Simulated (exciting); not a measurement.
# Electron–core-hole interaction in the Zr L₃ spectrum of ZrPbO3

Wanted: the near-edge spectrum and the bound core excitons at the Zr L₃ edge of ZrPbO3.

Method: X-ray absorption, core-level Bethe-Salpeter equation, exchange and statically screened direct term, Tamm-Dancoff, all-electron LAPW+lo LDA, in exciting sodium.

## Step 1: The starting structure

The structure is cubic, space group Pm-3m (No. 221). The conventional cell has a = 4.209 Å, b = 4.209 Å, c = 4.209 Å, α = 90.00°, β = 90.00°, γ = 90.00°. Nearest to Pb lie 12 O at 2.98 Å. Nearest to Zr lie 6 O at 2.10 Å. Nearest to O lie 2 Zr at 2.10 Å. Farther neighbours and most contacts between anions are not listed.

As a file:

```cif
data_structure
_symmetry_space_group_name_H-M 'Pm-3m'
_symmetry_Int_Tables_number 221
_cell_length_a 4.2089
_cell_length_b 4.2089
_cell_length_c 4.2089
_cell_angle_alpha 90.000
_cell_angle_beta 90.000
_cell_angle_gamma 90.000
_cell_volume 74.56
loop_
_atom_site_label
_atom_site_type_symbol
_atom_site_symmetry_multiplicity
_atom_site_Wyckoff_symbol
_atom_site_fract_x
_atom_site_fract_y
_atom_site_fract_z
_atom_site_occupancy
Pb1 Pb 1 b 0.50000 0.50000 0.50000 1
Zr1 Zr 1 a 0.00000 0.00000 0.00000 1
O1 O 3 d 0.00000 0.50000 0.00000 1
```

Differences between curves are given as r.m.s. difference over r.m.s. height.

## Step 2: Ground state

The species files are the program's own, with muffin-tin radii set in the input.

The input, input.xml:

```
<input>
  <title>ZrPbO3</title>
  <structure speciespath="." autormt="false" epslat="1.0e-5">
    <crystal>
      <basevect>7.9537306454 0.0000000000 0.0000000000</basevect>
      <basevect>0.0000000000 7.9537306454 0.0000000000</basevect>
      <basevect>0.0000000000 0.0000000000 7.9537306454</basevect>
    </crystal>
    <species speciesfile="Pb.xml" rmt="2.300">
      <atom coord="0.5000000000 0.5000000000 0.5000000000"/>
    </species>
    <species speciesfile="Zr.xml" rmt="2.236">
      <atom coord="0.0000000000 0.0000000000 0.0000000000"/>
    </species>
    <species speciesfile="O.xml" rmt="1.621">
      <atom coord="0.0000000000 0.5000000000 0.0000000000"/>
      <atom coord="0.0000000000 0.0000000000 0.5000000000"/>
      <atom coord="0.5000000000 0.0000000000 0.0000000000"/>
    </species>
  </structure>
  <groundstate do="fromscratch" xctype="LDA_PW" ngridk="4 4 4" rgkmax="7" gmaxvr="14" nempty="8" swidth="0.001" maxscl="100" epsengy="1e-5"/>
</input>
```

On the command line:

```bash
> OMP_NUM_THREADS=1 mpirun -n 2 exciting
```

Numbers of over 12 decimals in the logs are rounded to 6 here.

The program printed:

```text
EXCITING SODIUM started
********************************************************************************
* Ground-state run starting from atomic densities                              *
********************************************************************************
+ Starting initialization                                                      +
[... lattice and species ...]
 Spin treatment                             :    spin-unpolarised
 Number of Bravais lattice symmetries       :      48
[...]
+ Self-consistent loop stopped                                                 +
 STATE.OUT is written
********************************************************************************
* Groundstate module stopped                                                   *
********************************************************************************
 Total time spent (seconds)                 :        91.04
- CAUTION! Warnings have been written in file WARNING.OUT !                    -
| EXCITING SODIUM stopped                                                      =
[key lines of the parts left out:]
Total energy                               :    -24737.38166410
Fermi energy                               :         0.23667075
```

It took 93 s on 2 MPI ranks of Arm Neoverse V1, shared host.

The warnings file holds hints only, no warning.

The mesh shows a gap of 2.16 eV. Core levels (Dirac, from the valence top):

```
atom  level  energy (eV)
  Zr  2s1/2      -2457.8
  Zr  2p1/2      -2250.9
  Zr  2p3/2      -2165.2
  Zr  3s1/2       -395.9
  Zr  3p1/2       -318.8
  Zr  3p3/2       -305.1
  Zr  3d3/2       -168.8
  Zr  3d5/2       -166.3
```

## Step 3: A richer basis for the empty states

Each species file gets more local orbitals, built from u and its energy derivative at 0.15 Ha and u at 0.9 Ha.

input.xml is that of step 2.

The input, SPECIES.xml, added lines:

```
<lo l="L">  <!-- L = 0, 1, 2, and 3 from Cs on -->
  <wf matchingOrder="0" trialEnergy="0.1500" searchE="false"/>
  <wf matchingOrder="1" trialEnergy="0.1500" searchE="false"/>
  <wf matchingOrder="0" trialEnergy="0.9000" searchE="false"/>
</lo>
```

On the command line:

```bash
> OMP_NUM_THREADS=1 mpirun -n 2 exciting
```

The program printed:

```text
EXCITING SODIUM started
********************************************************************************
* Ground-state run starting from atomic densities                              *
********************************************************************************
+ Starting initialization                                                      +
[... lattice and species ...]
 Spin treatment                             :    spin-unpolarised
 Number of Bravais lattice symmetries       :      48
[...]
+ Self-consistent loop stopped                                                 +
 STATE.OUT is written
********************************************************************************
* Groundstate module stopped                                                   *
********************************************************************************
 Total time spent (seconds)                 :       101.36
- CAUTION! Warnings have been written in file WARNING.OUT !                    -
| EXCITING SODIUM stopped                                                      =
[key lines of the parts left out:]
Total energy                               :    -24737.38289791
Fermi energy                               :         0.23688655
```

Run time: 1.7 min. Hardware: 2 MPI ranks.

Against the first ground state the total energy moves by -7 meV an atom and the gap by 0.00 eV.

## Step 4: Screening, kernels and BSE for Zr atom 2

The absorber has 6 O at 2.10 Å (octahedral, site symmetry m-3m).

input.xml, as its differences from that of step 3:

```diff
@@ -20,3 +20,19 @@
   </structure>
-  <groundstate do="fromscratch" xctype="LDA_PW" ngridk="4 4 4" rgkmax="7" gmaxvr="14" nempty="8" swidth="0.001" maxscl="100" epsengy="1e-5"/>
+  <groundstate do="skip" xctype="LDA_PW" ngridk="4 4 4" rgkmax="7" gmaxvr="14" nempty="8" swidth="0.001" maxscl="100" epsengy="1e-5"/>
+  <xs xstype="BSE" ngridk="3 3 3" ngridq="3 3 3" vkloff="0.097 0.273 0.493" rgkmax="7" nempty="36" gqmax="3" lmaxapwwf="5" lmaxemat="3" broad="0.02903" tevout="true">
+    <energywindow intv="79.209 80.826" points="439"/>
+    <screening screentype="full" nempty="58"/>
+    <BSE xas="true" xasspecies="2" xasatom="1" xasedge="L3" bsetype="singlet" nstlxas="1 32"/>
+    <qpointset>
+      <qpoint>0 0 0</qpoint>
+    </qpointset>
+    <plan>
+      <doonly task="xsgeneigvec"/>
+      <doonly task="writepmatxs"/>
+      <doonly task="scrgeneigvec"/>
+      <doonly task="scrwritepmat"/>
+      <doonly task="screen"/>
+      <doonly task="scrcoulint"/>
+    </plan>
+  </xs>
 </input>
```

The input, input.xml for the exchange start (cutoff and plan only):

```
  gqmax="2"
  <plan>
    <doonly task="exccoulint"/>
  </plan>
```

The input, input.xml for the last start (plan only):

```
  <plan>
    <doonly task="bse"/>
  </plan>
```

On the command line:

```bash
> OMP_NUM_THREADS=1 mpirun -n 2 exciting
> OMP_NUM_THREADS=1 mpirun -n 2 exciting
> OMP_NUM_THREADS=2 exciting
```

The program printed:

```text
| EXCITING SODIUM started for task xsgeneigvec ( 301)                          =
One-shot GS runs for BSE calculations
One-shot GS runs for k+qmt/2 grids
Info(xsgeneigvec): Generating eigenvectors for Q-point      1
Info(xsgeneigvec): Generation of eigenvectors finished
| EXCITING SODIUM started for task writepmatxs ( 320)                          =
Info(writepmatxs): Momentum matrix elements finished
| EXCITING SODIUM started for task scrgeneigvec ( 401)                         =
One-shot GS runs for BSE calculations
One-shot GS runs for k+qmt/2 grids
[...]
Info(setup_bse_block): Setting up RR part of hamiltonian
Info(setup_bse_block): Singlet spin state
Info(bse): Diagonalizing RR Hamiltonian (TDA)
Info(bse): Invoking Lapack routine ZHEEVR
      3456 eigen solutions found in the interval:
         i1=       1 i2=    3456
Info(bse): Writing excition energies and oscillator strengths to text file.
Info(makespectrum_dist): Making spectrum using formula for coupling with time reversed AR basis.
Info(makespectrum_dist): Using formalism for vanishing momentum transfer.
Info(writederived): Writing quantities derived from the macroscopic dielectric function.
Info(bselauncher): Spectrum finished for iqmt=  1
Info(bselauncher): All done for BSE type singlet
```

The job ended after 16 min (2 MPI ranks).

Wall time by task: xsgeneigvec 20 s, writepmatxs 10 s, scrgeneigvec 16 s, scrwritepmat 5.9 s, screen 71 s, scrcoulint 3.3 min, exccoulint 9.6 min, bse 41 s.

The Zr L₃ spectrum of Zr atom 2 (energy from the Kohn–Sham onset, core level to the lowest empty state found on the meshes used, 2167.38 eV; the ground-state mesh sets it, and the shifted mesh has its lowest transition 0.21 eV above it; Im ε scaled to the maximum of the singlet run; cut below the end of the band set):

```
E (eV)  Im ε
  -7.0  0.02
  -6.5  0.03
  -6.0  0.03
  -5.5  0.04
  -5.0  0.05
  -4.5  0.06
  -4.0  0.08
  -3.5  0.11
  -3.0  0.17
  -2.5  0.27
  -2.0  0.47
  -1.5  0.83
  -1.0  0.97
  -0.5  0.65
   0.0  0.42
   0.5  0.35
   1.0  0.40
   1.5  0.58
   2.0  0.80
   2.5  0.67
   3.0  0.40
   3.5  0.24
   4.0  0.16
   4.5  0.12
   5.0  0.10
   5.5  0.09
   6.0  0.09
   6.5  0.08
   7.0  0.07
   7.5  0.07
   8.0  0.06
   8.5  0.06
   9.0  0.06
   9.5  0.05
  10.0  0.05
  10.5  0.05
  11.0  0.06
  11.5  0.07
  12.0  0.07
  12.5  0.08
  13.0  0.08
  13.5  0.08
  14.0  0.08
  14.5  0.08
  15.0  0.08
  15.5  0.07
  16.0  0.07
  16.5  0.06
  17.0  0.06
  17.5  0.06
  18.0  0.06
  18.5  0.05
  19.0  0.05
  19.5  0.05
  20.0  0.05
  20.5  0.04
  21.0  0.05
```

Maxima (height): -1.2 eV (1.00) and 2.1 eV (0.81).

The Hamiltonian has 3456 rows. The lowest groups of eigenvalues and the brightest ones, on the scale above (the program counts from the shifted mesh's onset, 0.21 eV higher). Core spinors bring spin-forbidden partners, so dark means forbidden by spin or by symmetry, and the shifted mesh splits states that symmetry would keep together:

```
energy (eV)  states within 10 meV  relative strength
     -1.159                     2               0.88
     -1.146                     6               1.00
     -1.126                     4               0.22
     -0.189                     4             0.0023
      0.245                     4             0.0031
      0.320                     4             6.3e-4
      1.988                     8               0.18
      2.089                     4               0.41
      2.127                     8               0.37
      2.146                     8               0.17
```

## Step 5: Independent particles

input.xml, as its differences from that of step 4:

```diff
@@ -24,3 +24,3 @@
     <screening screentype="full" nempty="58"/>
-    <BSE xas="true" xasspecies="2" xasatom="1" xasedge="L3" bsetype="singlet" nstlxas="1 32"/>
+    <BSE xas="true" xasspecies="2" xasatom="1" xasedge="L3" bsetype="IP" nstlxas="1 32"/>
     <qpointset>
@@ -29,8 +29,3 @@
     <plan>
-      <doonly task="xsgeneigvec"/>
-      <doonly task="writepmatxs"/>
-      <doonly task="scrgeneigvec"/>
-      <doonly task="scrwritepmat"/>
-      <doonly task="screen"/>
-      <doonly task="scrcoulint"/>
+      <doonly task="bse"/>
     </plan>
```

On the command line:

```bash
> OMP_NUM_THREADS=2 exciting
```

The program printed:

```text
| EXCITING SODIUM started for task bse ( 445)                                  =
Info(bselauncher): Init time:    1.916681
Info(bselauncher): Setting up and diagonalizing BSE Hamiltonian.
Info(bselauncher): Using momentum transfer vectors from list :   1 to  1
Info(bselauncher): Distributing qmt-points over   1 processes.
Info(bselauncher): BSE type: IP
Info(bselauncher): Momentum transfer list index: iqmt=  1
Info(bselauncher): Momentum transfer: vqmtl=   0.000   0.000   0.000
Info(bse): Inspecting occupations...
Info(setranges_modxs): Number of non-reduced k-points:       27
[...]
highest unoccupied state:  54
  Opening gap with a scissor of:      0.000/H      0.000/eV
Info(select_transitions): Number of participating transitions:    3456
Info(bse): Selecting transitions...
Info(bse):bsegap (eV):  2167.588962
Info(bse): IP requested, nothing much to do
Info(bse): Writing excition energies and oscillator strengths to text file.
Info(makespectrum_dist): Making spectrum using formula for coupling with time reversed AR basis.
Info(makespectrum_dist): Using formalism for vanishing momentum transfer.
Info(writederived): Writing quantities derived from the macroscopic dielectric function.
Info(bselauncher): Spectrum finished for iqmt=  1
Info(bselauncher): All done for BSE type IP
```

Wall time 3 s (2 threads).

Maxima (height): 3.6 eV (0.59), 5.9 eV (0.41) and 15.7 eV (0.11). The spectrum differs from the singlet run by 92 % r.m.s. Moving the earlier curve by +4.7 eV leaves 39 %. The highest maximum lies at 3.6 eV (0.59), against -1.2 eV (1.00).

## Step 6: Exchange alone

input.xml, as its differences from that of step 5:

```diff
@@ -24,3 +24,3 @@
     <screening screentype="full" nempty="58"/>
-    <BSE xas="true" xasspecies="2" xasatom="1" xasedge="L3" bsetype="IP" nstlxas="1 32"/>
+    <BSE xas="true" xasspecies="2" xasatom="1" xasedge="L3" bsetype="RPA" nstlxas="1 32"/>
     <qpointset>
```

On the command line:

```bash
> OMP_NUM_THREADS=2 exciting
```

The program printed:

```text
| EXCITING SODIUM started for task bse ( 445)                                  =
Info(bselauncher): Init time:    1.919127
Info(bselauncher): Setting up and diagonalizing BSE Hamiltonian.
Info(bselauncher): Using momentum transfer vectors from list :   1 to  1
Info(bselauncher): Distributing qmt-points over   1 processes.
Info(bselauncher): BSE type: RPA
Info(bselauncher): Momentum transfer list index: iqmt=  1
Info(bselauncher): Momentum transfer: vqmtl=   0.000   0.000   0.000
Info(bse): Inspecting occupations...
Info(setranges_modxs): Number of non-reduced k-points:       27
[...]
Info(setup_bse_block): Setting up RR part of hamiltonian
Info(setup_bse_block): Using RPA approximation
Info(bse): Diagonalizing RR Hamiltonian (TDA)
Info(bse): Invoking Lapack routine ZHEEVR
      3456 eigen solutions found in the interval:
         i1=       1 i2=    3456
Info(bse): Writing excition energies and oscillator strengths to text file.
Info(makespectrum_dist): Making spectrum using formula for coupling with time reversed AR basis.
Info(makespectrum_dist): Using formalism for vanishing momentum transfer.
Info(writederived): Writing quantities derived from the macroscopic dielectric function.
Info(bselauncher): Spectrum finished for iqmt=  1
Info(bselauncher): All done for BSE type RPA
```

Elapsed: 42 s, on 2 threads.

Maxima (height): 3.6 eV (0.59), 5.9 eV (0.41) and 15.7 eV (0.11). The spectrum is that of the independent-particle run within 1 %.

## Step 7: Direct term alone

input.xml, as its differences from that of step 6:

```diff
@@ -24,3 +24,3 @@
     <screening screentype="full" nempty="58"/>
-    <BSE xas="true" xasspecies="2" xasatom="1" xasedge="L3" bsetype="RPA" nstlxas="1 32"/>
+    <BSE xas="true" xasspecies="2" xasatom="1" xasedge="L3" bsetype="triplet" nstlxas="1 32"/>
     <qpointset>
```

On the command line:

```bash
> OMP_NUM_THREADS=2 exciting
```

The program printed:

```text
| EXCITING SODIUM started for task bse ( 445)                                  =
Info(bselauncher): Init time:    1.911868
Info(bselauncher): Setting up and diagonalizing BSE Hamiltonian.
Info(bselauncher): Using momentum transfer vectors from list :   1 to  1
Info(bselauncher): Distributing qmt-points over   1 processes.
Info(bselauncher): BSE type: triplet
Info(bselauncher): Momentum transfer list index: iqmt=  1
Info(bselauncher): Momentum transfer: vqmtl=   0.000   0.000   0.000
Info(bse): Inspecting occupations...
[...]
Info(setup_bse_block): Setting up RR part of hamiltonian
Info(setup_bse_block): Triplet spin state
Info(bse): Diagonalizing RR Hamiltonian (TDA)
Info(bse): Invoking Lapack routine ZHEEVR
      3456 eigen solutions found in the interval:
         i1=       1 i2=    3456
Info(bse): Writing excition energies and oscillator strengths to text file.
Info(makespectrum_dist): Making spectrum using formula for coupling with time reversed AR basis.
Info(makespectrum_dist): Using formalism for vanishing momentum transfer.
Info(writederived): Writing quantities derived from the macroscopic dielectric function.
Info(bselauncher): Spectrum finished for iqmt=  1
Info(bselauncher): All done for BSE type triplet
```

It took 42 s on 2 threads.

Maxima (height): -1.2 eV (1.00) and 2.1 eV (0.81). The spectrum is that of the singlet run within 1 %.

## Step 8: Ground state with other settings

In this try the input is made faulty on purpose, to show what that does.

The input, input.xml:

```
<input>
  <title>ZrPbO3</title>
  <structure speciespath="." autormt="false" epslat="1.0e-5">
    <crystal>
      <basevect>7.9537306454 0.0000000000 0.0000000000</basevect>
      <basevect>0.0000000000 7.9537306454 0.0000000000</basevect>
      <basevect>0.0000000000 0.0000000000 7.9537306454</basevect>
    </crystal>
    <species speciesfile="Pb.xml" rmt="2.300">
      <atom coord="0.5000000000 0.5000000000 0.5000000000"/>
    </species>
    <species speciesfile="Zr.xml" rmt="2.236">
      <atom coord="0.0000000000 0.0000000000 0.0000000000"/>
    </species>
    <species speciesfile="O.xml" rmt="1.621">
      <atom coord="0.0000000000 0.5000000000 0.0000000000"/>
      <atom coord="0.0000000000 0.0000000000 0.5000000000"/>
      <atom coord="0.5000000000 0.0000000000 0.0000000000"/>
    </species>
  </structure>
  <groundstate do="fromscratch" xctype="LDA_PW" ngridk="4 4 4" rgkmax="4.5" gmaxvr="14" nempty="8" swidth="0.001" maxscl="100" epsengy="1e-5"/>
</input>
```

SPECIES.xml, added lines is that of step 3.

On the command line:

```bash
> OMP_NUM_THREADS=1 mpirun -n 2 exciting
```

The program printed:

```text
EXCITING SODIUM started
********************************************************************************
* Ground-state run starting from atomic densities                              *
********************************************************************************
+ Starting initialization                                                      +
[... lattice and species ...]
 Spin treatment                             :    spin-unpolarised
 Number of Bravais lattice symmetries       :      48
[...]
+ Self-consistent loop stopped                                                 +
 STATE.OUT is written
********************************************************************************
* Groundstate module stopped                                                   *
********************************************************************************
 Total time spent (seconds)                 :        39.05
- CAUTION! Warnings have been written in file WARNING.OUT !                    -
| EXCITING SODIUM stopped                                                      =
[key lines of the parts left out:]
Total energy                               :    -24737.09747007
Fermi energy                               :         0.21150187
```

Run time: 40 s. Hardware: 2 MPI ranks.

Against the second ground state the total energy moves by 1553 meV an atom and the gap by -0.19 eV.

[end of part 1 of 2]

[Banner, clock and machine lines of the logs are left out without a mark of their own.]

[Logs are printed without paths, hosts, clocks, repeated set-up lines and the standing remarks that a program may print on its own settings, such as how far it seeks lower states.]

[Hosts, paths, dates, database ids (printed as entryN), source tags and the programs' standing remarks are cut or masked in the printed files.]
